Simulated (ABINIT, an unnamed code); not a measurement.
**LiGeN (P6_3mc): G0W0 with ABINIT, start to end**

Aim: the G0W0 gap of LiGeN (P6_3mc) on PBE, step by step.

Main program and level: ABINIT 10.8.3; PBE and many-body steps on it, plane waves.

Most raw output is cut from this account.

### 1. The structure

Symmetry: P6_3mc, No. 186, hexagonal system. The conventional cell has a = 3.012 Å, b = 3.012 Å, c = 9.419 Å, α = 90.00°, β = 90.00°, γ = 120.00°. Li has 3 N at 2.18 Å nearest. Nearest to Ge lie 3 N at 2.00 Å. N has 3 Ge at 2.00 Å and 3 Li at 2.18 Å nearest. Farther neighbours and most contacts between anions are not listed.

The cell and positions are those that the Materials Project relaxed with its own functionals (PBE, PBE+U or r2SCAN), kept fixed.

### 2. Ground state

This step: ABINIT 10.8.3; DFT, PBE, plane waves, norm-conserving pseudopotentials.

The ground-state density comes first.

run.abi

```
acell 3*1.0 Angstrom
rprim 
  3.012408535488 -0.000000000022 0.000000000000
  -1.506204267725 2.608822318321 0.000000000000
  0.000000000000 0.000000000000 9.419459000000
ntypat 3
znucl 3 32 7
natom 6
typat 1 1 2 2 3 3
xred 
  0.666666666667 0.333333333333 0.743392000000
  0.333333333333 0.666666666667 0.243392000000
  -0.000000000000 -0.000000000000 0.498023000000
  -0.000000000000 -0.000000000000 0.998023000000
  0.333333333333 0.666666666667 0.603223000000
  0.666666666667 0.333333333333 0.103223000000
pp_dirpath "pseudos"
pseudos "Li.upf, Ge.upf, N.upf"
ecut 36
ngkpt 6 6 2
nshiftk 1
shiftk 0 0 0
kptopt 1
chksymbreak 0
nband 29
occopt 1
tolvrs 1e-10
nstep 60
prtwf 0
optforces 0
optstress 0
indata_prefix "in"
outdata_prefix "out"
tmpdata_prefix "tmp"
```

The run is started by

```sh
> OMP_NUM_THREADS=1 mpirun -n 4 abinit run.abi > log
```

Elapsed: 20 s, on 4 MPI ranks of Arm Neoverse V2, shared host; peak memory 0.41 GiB; 80 s of CPU time.

Numbers from this step:

| Quantity | Value |
| --- | --- |
| total energy | -5819.5096 eV |
| gap | 1.459 eV |
| k of the valence top | 0.1667, 0.1667, 0 |
| k of the conduction bottom | 0.5, 0, 0 |
| least direct gap | 2.440 eV |

The gap is indirect, with the least direct gap 0.98 eV higher.

### 3. Bands along the symmetry lines

Levels along a band path, at the cheap level, show where the edges lie and whether the meshes to come will hold them.

run.abi

```
acell 3*1.0 Angstrom
rprim 
  3.012408535488 -0.000000000022 0.000000000000
  -1.506204267725 2.608822318321 0.000000000000
  0.000000000000 0.000000000000 9.419459000000
ntypat 3
znucl 3 32 7
natom 6
typat 1 1 2 2 3 3
xred 
  0.666666666667 0.333333333333 0.743392000000
  0.333333333333 0.666666666667 0.243392000000
  -0.000000000000 -0.000000000000 0.498023000000
  -0.000000000000 -0.000000000000 0.998023000000
  0.333333333333 0.666666666667 0.603223000000
  0.666666666667 0.333333333333 0.103223000000
pp_dirpath "pseudos"
pseudos "Li.upf, Ge.upf, N.upf"
ecut 36
iscf -2
irdden 1
kptopt 0
nkpt 75
kpt 
  0.00000000 0.00000000 0.00000000
  0.06250000 0.00000000 0.00000000
  0.12500000 0.00000000 0.00000000
  0.18750000 0.00000000 0.00000000
  0.25000000 0.00000000 0.00000000
  0.31250000 0.00000000 0.00000000
  0.37500000 0.00000000 0.00000000
  0.43750000 0.00000000 0.00000000
  0.50000000 0.00000000 0.00000000
  0.47916667 0.04166667 0.00000000
  0.45833333 0.08333333 0.00000000
  0.43750000 0.12500000 0.00000000
  0.41666666 0.16666666 0.00000000
  0.39583333 0.20833333 0.00000000
  0.37500000 0.25000000 0.00000000
  0.35416666 0.29166666 0.00000000
  0.33333333 0.33333333 0.00000000
  0.29166666 0.29166666 0.00000000
  0.25000000 0.25000000 0.00000000
  0.20833333 0.20833333 0.00000000
  0.16666666 0.16666666 0.00000000
  0.12500000 0.12500000 0.00000000
  0.08333333 0.08333333 0.00000000
  0.04166667 0.04166667 0.00000000
  0.00000000 0.00000000 0.00000000
  0.00000000 0.00000000 0.06250000
  0.00000000 0.00000000 0.12500000
  0.00000000 0.00000000 0.18750000
  0.00000000 0.00000000 0.25000000
  0.00000000 0.00000000 0.31250000
  0.00000000 0.00000000 0.37500000
  0.00000000 0.00000000 0.43750000
  0.00000000 0.00000000 0.50000000
  0.06250000 0.00000000 0.50000000
  0.12500000 0.00000000 0.50000000
  0.18750000 0.00000000 0.50000000
  0.25000000 0.00000000 0.50000000
  0.31250000 0.00000000 0.50000000
  0.37500000 0.00000000 0.50000000
  0.43750000 0.00000000 0.50000000
  0.50000000 0.00000000 0.50000000
  0.47916667 0.04166667 0.50000000
  0.45833333 0.08333333 0.50000000
  0.43750000 0.12500000 0.50000000
  0.41666666 0.16666666 0.50000000
  0.39583333 0.20833333 0.50000000
  0.37500000 0.25000000 0.50000000
  0.35416666 0.29166666 0.50000000
  0.33333333 0.33333333 0.50000000
  0.29166666 0.29166666 0.50000000
  0.25000000 0.25000000 0.50000000
  0.20833333 0.20833333 0.50000000
  0.16666666 0.16666666 0.50000000
  0.12500000 0.12500000 0.50000000
  0.08333333 0.08333333 0.50000000
  0.04166667 0.04166667 0.50000000
  0.00000000 0.00000000 0.50000000
  0.50000000 0.00000000 0.50000000
  0.50000000 0.00000000 0.43750000
  0.50000000 0.00000000 0.37500000
  0.50000000 0.00000000 0.31250000
  0.50000000 0.00000000 0.25000000
  0.50000000 0.00000000 0.18750000
  0.50000000 0.00000000 0.12500000
  0.50000000 0.00000000 0.06250000
  0.50000000 0.00000000 0.00000000
  0.33333333 0.33333333 0.50000000
  0.33333333 0.33333333 0.43750000
  0.33333333 0.33333333 0.37500000
  0.33333333 0.33333333 0.31250000
  0.33333333 0.33333333 0.25000000
  0.33333333 0.33333333 0.18750000
  0.33333333 0.33333333 0.12500000
  0.33333333 0.33333333 0.06250000
  0.33333333 0.33333333 0.00000000
istwfk *1
nband 29
nbdbuf 2
tolwfr 1e-08
nstep 40
prtwf 0
prtvol 0
indata_prefix "in"
outdata_prefix "out"
tmpdata_prefix "tmp"
```

Wall time 46 s (4 MPI ranks); peak memory 0.47 GiB; 3 min of CPU time.

Numbers from this step:

- gap: 1.450 eV
- k of the valence top: 0.25, 0, 0
- k of the conduction bottom: 0.5, 0, 0
- least direct gap: 2.407 eV

The gap is 1.450 eV, −0.008 eV from the run before at this level.

The electronic bands at the labelled points (eV, zero at the top of the highest filled band):

```tsv
point	band 19	band 20	band 21	band 22	band 23	band 24	band 25	band 26
Γ	-1.10	-1.10	-1.10	-0.29	2.57	3.53	7.22	7.61
halfway	-1.99	-1.95	-1.73	0.00	3.73	4.25	4.86	5.73
M	-2.70	-2.65	-1.13	-0.99	1.45	2.16	5.04	5.13
halfway	-3.42	-3.30	-1.09	-0.64	1.94	2.78	4.94	5.36
K	-3.09	-3.09	-1.27	-0.15	2.46	2.46	4.33	4.33
halfway	-2.86	-2.84	-1.53	-0.01	4.47	4.51	4.82	5.50
Γ	-1.10	-1.10	-1.10	-0.29	2.57	3.53	7.22	7.61
halfway	-1.10	-1.10	-1.10	-0.67	2.81	3.45	7.28	7.56
A	-1.10	-1.10	-1.10	-1.10	3.19	3.19	7.42	7.42
halfway	-1.97	-1.97	-0.87	-0.87	4.07	4.07	5.18	5.18
L	-2.67	-2.67	-1.14	-1.14	1.89	1.89	5.21	5.21
halfway	-3.35	-3.35	-0.93	-0.93	2.40	2.40	5.28	5.28
H	-3.09	-3.09	-0.78	-0.78	2.43	2.43	4.42	4.42
halfway	-2.85	-2.85	-0.74	-0.74	4.32	4.32	5.43	5.43
A	-1.10	-1.10	-1.10	-1.10	3.19	3.19	7.42	7.42
jump to L	-2.67	-2.67	-1.14	-1.14	1.89	1.89	5.21	5.21
halfway	-2.69	-2.65	-1.15	-1.05	1.59	2.10	5.10	5.22
M	-2.70	-2.65	-1.13	-0.99	1.45	2.16	5.04	5.13
jump to H	-3.09	-3.09	-0.78	-0.78	2.43	2.43	4.42	4.42
halfway	-3.09	-3.09	-1.14	-0.35	2.44	2.44	4.37	4.37
K	-3.09	-3.09	-1.27	-0.15	2.46	2.46	4.33	4.33
```

### 4. Empty states on the mesh, 3×3×1 mesh, 156 bands

The sums over transitions need many empty states on a uniform mesh; this step solves for them.

run.abi

```
acell 3*1.0 Angstrom
rprim 
  3.012408535488 -0.000000000022 0.000000000000
  -1.506204267725 2.608822318321 0.000000000000
  0.000000000000 0.000000000000 9.419459000000
ntypat 3
znucl 3 32 7
natom 6
typat 1 1 2 2 3 3
xred 
  0.666666666667 0.333333333333 0.743392000000
  0.333333333333 0.666666666667 0.243392000000
  -0.000000000000 -0.000000000000 0.498023000000
  -0.000000000000 -0.000000000000 0.998023000000
  0.333333333333 0.666666666667 0.603223000000
  0.666666666667 0.333333333333 0.103223000000
pp_dirpath "pseudos"
pseudos "Li.upf, Ge.upf, N.upf"
ecut 36
ngkpt 3 3 1
nshiftk 1
shiftk 0 0 0
kptopt 1
chksymbreak 0
iscf -2
irdden 1
istwfk *1
nband 156
nbdbuf 14
tolwfr 1e-09
nstep 60
prtvol 0
indata_prefix "in"
outdata_prefix "out"
tmpdata_prefix "tmp"
```

It took 27 s on 4 MPI ranks; peak memory 0.36 GiB.

Numbers from this step:

```yaml
gap: 2.611 eV
k_of_the_valence_top: 0.3333, 0.3333, 0
k_of_the_conduction_bottom: 0.3333, 0.3333, 0
least_direct_gap: 2.611 eV
k_points_computed: 3
lowest_point_of_the_top_converged_band_above_the_valence_top: 71.8925 eV
```

On this mesh the gap is 2.611 eV. The earlier step found 1.459 eV, so this mesh misses an edge.

### 5. Screening, 3×3×1 mesh, 142 bands, screening to 176.9 eV

The RPA dielectric matrix is built and inverted for each q.

This step: RPA screening on PBE, plane waves, norm-conserving pseudopotentials.

Edit run.abi of step 4 so:

```diff
@@ -24,10 +24,11 @@
 chksymbreak 0
-iscf -2
-irdden 1
 istwfk *1
-nband 156
-nbdbuf 14
-tolwfr 1e-09
-nstep 60
-prtvol 0
+occopt 1
+irdwfk 1
+optdriver 3
+nband 142
+ecuteps 6.5
+inclvkb 2
+awtr 1
+symchi 1
 indata_prefix "in"
```

Elapsed: 14 s, on 4 MPI ranks; peak memory 0.77 GiB; 55 s of CPU time.

Numbers from this step:

```
ε∞ with local fields, on this mesh, along the program's q direction : 11.92
the same without local fields                                       : 13.55
plasma frequency                                                    : 28.63 eV
plane waves in the screening matrix                                 : 411
```

Local fields lower ε∞ by 12 %. On a Γ-centred mesh this coarse the value itself is usually too large, while a short band sum pulls it down.

### 6. Self-energy, 3×3×1 mesh, 142 bands, screening to 176.9 eV

The self-energy is evaluated for the states that the input lists, and the levels follow from it, in one-shot runs by the linearised quasiparticle equation.

This step: G0W0 on PBE, plane waves, norm-conserving pseudopotentials.

Edit run.abi of step 5 so:

```diff
@@ -27,8 +27,17 @@
 irdwfk 1
-optdriver 3
+optdriver 4
 nband 142
+gwcalctyp 0
+ecutsigx 36
+symsigma 1
+nkptgw 2
+kptgw 
+  0.3333333333 0.3333333333 0.0000000000
+  0.0000000000 0.0000000000 0.0000000000
+bdgw 
+  21 24
+  18 24
 ecuteps 6.5
-inclvkb 2
-awtr 1
-symchi 1
+irdscr 1
+ppmodel 1
 indata_prefix "in"
```

The job ended after 12 s (4 MPI ranks; peak memory 0.7 GiB; 48 s of CPU time).

This step gave:

| Quantity | Value |
| --- | --- |
| G0W0 gap on the points computed | 3.295 eV |
| starting gap on the mesh | 2.611 eV |
| k of the valence top | 0, 0, 0 |
| k of the conduction bottom | 0.3333, 0.3333, 0 |
| Z at the valence top | 0.768 |
| Z at the conduction bottom | 0.799 |
| least direct G0W0 gap on the computed points | 3.313 eV |

The gap on the mesh goes from 2.61 eV to 3.30 eV, a correction of +0.68 eV. The start differs from the 1.46 eV found before because the two sample other k points.

Limits: finite bands, cutoff and mesh; exchange with frozen shells missing; no spin-orbit coupling; coarse k mesh. v1 is the top filled band, c1 the lowest empty one. Levels before and after the correction, in eV, zero at the valence-band top of each column:

```tsv
	conduction bottom	valence top
Kohn-Sham	2.61	0.00
G0W0	3.29	0.00
```

```tsv
	level	energy (eV)
Kohn-Sham	(0.333 0.333 0) v2	-1.122
Kohn-Sham	(0.333 0.333 0) v1	0.000
Kohn-Sham	(0.333 0.333 0) c1-c2	2.611
Kohn-Sham	Γ v4-v2	-0.952
Kohn-Sham	Γ v1	-0.138
Kohn-Sham	Γ c1	2.725
Kohn-Sham	Γ c2	3.682
G0W0	(0.333 0.333 0) v2	-1.660
G0W0	(0.333 0.333 0) v1	-0.425
G0W0	(0.333 0.333 0) c1-c2	3.295
G0W0	Γ v4-v2	-0.526
G0W0	Γ v1	0.000
G0W0	Γ c1	3.313
G0W0	Γ c2	4.481
```

### 7. Where the time went

Times are wall times on 4 MPI ranks of Arm Neoverse V2, shared host, good to a factor of about two.

```tsv
step	time	share	memory (GiB)
ground state	20 s	17 %	0.41
bands along the symmetry lines	46 s	38 %	0.47
empty states on the mesh	27 s	23 %	0.36
screening	14 s	12 %	0.77
self-energy	12 s	10 %	0.7
```

### 8. Outcome

* PBE gap: 1.45 eV, indirect
* G0W0 gap on the mesh: 3.30 eV
* G0W0 gap over the zone (rigid shift): 2.13 eV
* GW settings: 3×3×1 mesh, 142 bands, screening to 176.9 eV, Godby-Needs plasmon pole
* known limits: not at the basis limit; exchange with frozen shells missing; no spin-orbit coupling; coarse k mesh

In words: G0W0 moves the gap on the mesh from 2.61 eV to 3.30 eV (+0.68 eV), with Z of 0.77 and 0.80 at the edges. The mesh misses the band edges by 1.16 eV in all; a rigid shift gives 2.13 eV for the zone. Local fields lower the RPA ε∞ on this mesh from 13.55 to 11.92; a Γ-centred mesh this coarse tends to raise both, most where the direct gap is narrow, while a short band sum lowers them. Only 2 of the mesh's irreducible points were corrected, so a valley elsewhere could overtake. The dearest step here is «bands along the symmetry lines». Bands and cutoff are finite, so the gap is not at the basis limit. The miss can reach some tenths of an eV and take either sign; the mesh is an error of its own. In the G0W0 run levels were corrected at 2 k points alone, so a gap called «on the mesh» is the least over those, and an edge elsewhere would be missed. A denser mesh or path gives a starting gap of 1.45 eV: the GW mesh misses a band edge, so its gaps are not the fundamental one. The 3×3×1 mesh is coarse for this cell, which bears on the long-range parts of exchange and screening. The norm-conserving file of at least one element keeps a d shell over frozen s and p shells of the same row. Exchange with those shells is missing from the self-energy, an error of 0.3 to 0.9 eV in cases checked, whose sign depends on which edge lies on those atoms. The many-body steps are scalar-relativistic: spin-orbit coupling is not in them.

[Paths, hosts, dates, memory and timing lines, banners, echoed tables and standing remarks are left out of the program output.]

[Logs are printed without paths, hosts, clocks, repeated set-up lines and the standing remarks that a program may print on its own settings, such as how far it seeks lower states.]

[Runs of the session that timed out or met a known fault of the program may be left out.]

[Hosts, paths, dates, database ids (printed as entryN), source tags and the programs' standing remarks are cut or masked in the printed files.]

[G0W0 gaps are taken among the corrected bands and points alone; a level outside them can change the order at an edge.]

[Where the unnamed code stands beside ABINIT at settings called matched, ABINIT's density can come from a denser mesh and the files from another edition; pairs whose starting gaps differed by over 0.03 eV were left out, so agreement reads better than it is.]
